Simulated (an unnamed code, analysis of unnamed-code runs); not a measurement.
# Al2O3 (R-3c):V_O, energy along the line between two charge states (+1/0), part 3 of 3

Aim: the energy curves of two charge states of V_O in Al2O3 (R-3c) along the line between their structures, and what follows for transitions and capture. Model: a cell of 80 host atoms with 1 O taken out, both states relaxed beforehand.

unnamed code; plane-wave PAW DFT, PBE; two charge states of a defect supercell on the line between their minima, with what follows for optical transitions and capture.

So far. Step 8 (Masses of the carriers): Second differences of the edge levels at 0.03 Å⁻¹, averaged as inverse masses over directions and degenerate bands, give 0.37 mₑ for electrons and 0.95 mₑ for holes (no spin–orbit coupling). They enter the Sommerfeld factor and the thermal velocity alone.

## Step 12: Line shape with phonon sidebands

Level of this step: sum-sidebands on PBE runs: Huang-Rhys factors of the cell's modes and generating-function line shapes; PAW set nc+soft_1 (unnamed code).

One effective mode gives only a mean. Projecting the change of structure on the computed modes gives a Huang–Rhys factor for each, and their generating function the shape of the band.

cc1.sidebands.yaml

```yaml
coupling:
  runs:
    modes: phon.q0.run
    ground: q0.relax_smeared.run
    excited: qp1_M1.relax_smeared.run
zero_phonon_energy: "3.121 eV"
zero_phonon_broadening: "7 meV"
mode_broadening: "4 meV"
energy_range: ["1.46 eV", "4.78 eV"]
energy_step: "7 meV"
temperatures: [10, 300]
```

Command:

```console
> dft sum-sidebands cc1.sidebands.yaml
```

What it wrote:

```text
Huang–Rhys factor  18.6554
relaxation energy  1.0510 eV
geometry change    1.9091 √u Å, Huang–Rhys factor 18.6562 from it alone, 1.59e-1 of its square left out
force change       0.0032 eV/(√u Å), Huang–Rhys factor 0.0000 from it alone, 6.74e-1 of its square left out
ground notices     check_enabled, cutoff_auto_derived, mixing_algorithm_auto_resolved, n_bands_auto_derived, relaxation_start_displaced, relaxation_steps_stop_looser, structure_snapped_to_symmetry_deviation_below_warning_threshold
excited notices    check_enabled, cutoff_auto_derived, end_state_compared, mixing_algorithm_auto_resolved, n_bands_auto_derived, relaxation_start_displaced, relaxation_steps_stop_looser, structure_snapped_to_symmetry_deviation_below_warning_threshold
note: q0.relax_smeared.run: the other state has another charge; in a polar crystal, type polar_host for the relaxation beyond the cell

   mode (eV)       factor
     0.03012    1.3569e-5
     0.03429     1.3017e0
     0.03429     3.9442e0
     0.04167    3.6387e-1
     0.04200    9.0936e-6
     0.04425    5.2172e-2
     0.04491    8.2459e-7
     0.04664    7.4967e-1
[...]
0.07990     1.2191e0
     0.08068    4.8864e-1
     0.08221    1.3666e-6
     0.08279    8.1132e-1

T = 10.0 K, Debye–Waller factor 7.9075e-9, zero-phonon share of the emission 2.5938e-8
 photon (eV)    emission (1/eV)  absorption (1/eV)
     1.46000          3.9552e-2          1.0885e-4
     1.46700          4.2190e-2          1.0996e-4
     1.47400          4.4984e-2          1.1107e-4
     1.48100          4.7942e-2          1.1219e-4
     1.48800          5.1073e-2          1.1333e-4
     1.49500          5.4385e-2          1.1448e-4
     1.50200          5.7886e-2          1.1563e-4
     1.50900          6.1584e-2          1.1680e-4
[...]
T = 300.0 K, Debye–Waller factor 1.1994e-11, zero-phonon share of the emission 3.8965e-11
 photon (eV)    emission (1/eV)  absorption (1/eV)
[...]
4.75700          3.6704e-3          2.0744e-1
     4.76400          3.6669e-3          1.9892e-1
     4.77100          3.6633e-3          1.9067e-1
     4.77800          3.6599e-3          1.8270e-1
```

Wall time 1.1 s (4 threads of Arm Neoverse V2, shared host).

Huang–Rhys factor 18.66, relaxation energy 1.051 eV.

Read off the spectra:

```csv
T (K),Debye-Waller factor,zero-phonon share of emission,emission peak (eV),emission mean (eV),emission width at half height (eV),absorption peak (eV),absorption width at half height (eV)
10,7.9e-9,2.6e-8,2.19,2.18,0.56,4.16,0.602
300,1.2e-11,3.9e-11,2.20,2.20,0.623,4.16,0.665
```

The zero-phonon share of the emitted photons exceeds the Debye–Waller factor because emission is weighted by the cube of the photon energy.

Modes that hold over 1 % of the sum:

```csv
mode (meV),partial Huang–Rhys factor
34.3,1.302
34.3,3.944
41.7,0.364
46.6,0.750
48.8,0.719
52.2,0.460
53.3,1.070
61.0,2.476
62.5,0.193
68.7,2.838
73.3,1.689
79.9,1.219
80.7,0.489
82.8,0.811
```

The emission by photon energy:

```csv
photon energy (eV),10 K (eV⁻¹),300 K (eV⁻¹)
1.5,0.0569,0.0719
1.6,0.132,0.154
1.7,0.276,0.298
1.8,0.515,0.520
1.9,0.851,0.811
2.0,1.23,1.13
2.1,1.54,1.38
2.2,1.64,1.48
2.3,1.47,1.38
2.4,1.09,1.11
2.5,0.652,0.765
2.6,0.308,0.446
2.7,0.115,0.220
2.8,0.0377,0.0940
2.9,0.0155,0.0375
3.0,0.0102,0.0168
3.1,0.00838,0.0101
3.2,0.00732,0.00787
3.3,0.00657,0.00683
3.4,0.00601,0.00616
3.5,0.00557,0.00568
3.6,0.00522,0.00530
3.7,0.00494,0.00500
3.8,0.00471,0.00475
3.9,0.00452,0.00454
4.0,0.00436,0.00437
4.1,0.00422,0.00423
4.2,0.00410,0.00410
4.3,0.00400,0.00400
4.4,0.00391,0.00391
4.5,0.00383,0.00383
4.6,0.00377,0.00376
4.7,0.00371,0.00370
```

The absorption by photon energy; read off at these points:

```csv
photon energy (eV),10 K (eV⁻¹),300 K (eV⁻¹)
1.60,1.3e-4,1.3e-4
1.70,1.5e-4,1.5e-4
1.80,1.8e-4,1.8e-4
1.90,2.0e-4,2.1e-4
2.00,2.4e-4,2.4e-4
2.10,2.7e-4,2.8e-4
2.20,3.2e-4,3.2e-4
2.30,3.7e-4,3.8e-4
2.40,4.3e-4,4.4e-4
2.50,5.1e-4,5.2e-4
2.60,6.1e-4,6.2e-4
2.70,7.3e-4,7.5e-4
2.80,8.9e-4,9.2e-4
2.90,0.00109,0.00114
3.00,0.00136,0.00145
3.10,0.00175,0.00200
3.20,0.00234,0.00334
3.30,0.00356,0.00758
3.40,0.00808,0.0212
3.50,0.0273,0.0595
3.60,0.0909,0.148
3.70,0.245,0.314
3.80,0.524,0.568
3.90,0.898,0.877
4.00,1.26,1.17
4.10,1.49,1.35
4.16,1.53,1.39
4.20,1.51,1.38
4.30,1.32,1.24
4.40,1.01,1.00
4.50,0.688,0.728
4.60,0.421,0.479
4.70,0.233,0.288
```

The width given to each mode stands in for the continuum of phonons. With 15.0 meV in place of 4.0, the emission peak at 10 K goes from 2.188 to 2.195 eV; the factors don't depend on it. The printed width spans the outermost points at half height, so it can jump when a separate sideband passes that height.

## Step 13: Results

```
level (plus 1/0) above the valence top      : 2.73 eV
ΔQ                                          : 1.91 amu½ Å
relaxation energy of charge plus 1          : 1.03 eV
relaxation energy of charge 0               : 0.89 eV
effective phonon of charge 0                : 44 meV
Huang–Rhys factor of charge 0               : 20.0
vertical level, plus 1 to 0                 : 4.06 eV above the valence top
vertical level, 0 to plus 1                 : 1.24 eV above the valence top
coupling to the filled band states v2 v3 v4 : 0.011 eV amu⁻½ Å⁻¹
coupling to the empty band states c1        : 0.22 eV amu⁻½ Å⁻¹
Huang–Rhys factor from the modes            : 18.66
zero-phonon share of the emission at 10 K   : 2.6e-8
emission peak at 300 K                      : 2.20 eV
```

**Reading.** A change of charge +1/0 moves the atoms by ΔQ = 1.91 amu½ Å and the cell's lattice takes up 1.03 eV (charge +1) and 0.89 eV (charge 0). From the lower to the upper state's minimum the largest moves are about 0.21 Å, by 2 Al atoms, 1.8 Å from the defect's centre. From the cell's curves alone, an electron falling from the conduction bottom emits at 2.23 eV, and lifting it back takes 4.15 eV. For +1 to 0, the corrected one-particle levels (3.41 and 4.86 eV) miss the vertical level from total energies (4.06 eV) by up to 0.80 eV; PBE's curvature in the occupation and the error of the finite-size corrections both go into that miss. For 0 to +1, the corrected one-particle levels (2.25 and 0.44 eV) miss the vertical level from total energies (1.24 eV) by up to 1.01 eV; PBE's curvature in the occupation and the error of the finite-size corrections both go into that miss. With the corrections the emission is 1.79 eV, not 2.23: the difference comes from what the ions beyond the cell would take up later and the corrections and alignments at the two structures. The electron coefficient changes by a factor of 2.3 with a broadening of 1.2 phonon quanta. Capture of an electron releases 3.12 eV, and the run prints C = 3.7e-23 cm³/s at 300 K. It leaves out the ions beyond the cell, which in this polar host take up energy too and can raise a small rate by many orders of magnitude, so no verdict rests on it. The hole coefficient changes by a factor of 0.93 with a broadening of 0.5 phonon quanta. Capture of a hole releases 2.73 eV, and the run prints C = 1.9e-15 cm³/s at 300 K. It leaves out the ions beyond the cell, which in this polar host take up energy too and can raise a small rate by many orders of magnitude, so no verdict rests on it. Mode by mode, S = 18.66, with the largest part (3.94) on the mode at 34 meV; the zero-phonon line holds 2.6e-8 of the emission at 10 K and 3.9e-11 at 300 K. Only the displaced atoms' modes count, so soft and long-range modes are missing, and the held neighbours change those that count, so S and the zero-phonon share are rough. The log puts 16 % of the squared change of structure outside these modes. The line gave 20.04 with one mode for all atoms of the cell. The band states that the cell holds at the zone centre lie 0.26 eV farther apart than the gap, either because an edge doesn't fold onto this point or because the defect and the small cell push them apart; a coupling or rate may be that of a state off the edge. One coordinate stands for all modes. Where the curves cross high up or not at all, a rate falls steeply with the energy released, so the functional's gap error can move it by orders of magnitude. Ions beyond the cell can't answer the change of charge, so relaxation energies and S on the line, which come from uncorrected cell energies, are too small in ionic hosts, in small cells by a factor that can pass two. The runs told in this session's steps took 8.3 min of wall time together, on 4 threads. Limits: sampling at the zone centre alone can move energies of charged and open-shell states by tenths of an eV or more in cells of this size; PBE makes the gap too small and tends to spread out bound carriers.

[Logs are printed without paths, hosts, clocks, repeated set-up lines and the standing remarks that a program may print on its own settings, such as how far it seeks lower states.]

[Hosts, paths, dates, database ids (printed as entryN), source tags and the programs' standing remarks are cut or masked in the printed files.]

[For some hosts the program warned that the k-mesh of the response run may be too coarse for force constants and the static dielectric constant; such warnings are not shown here.]
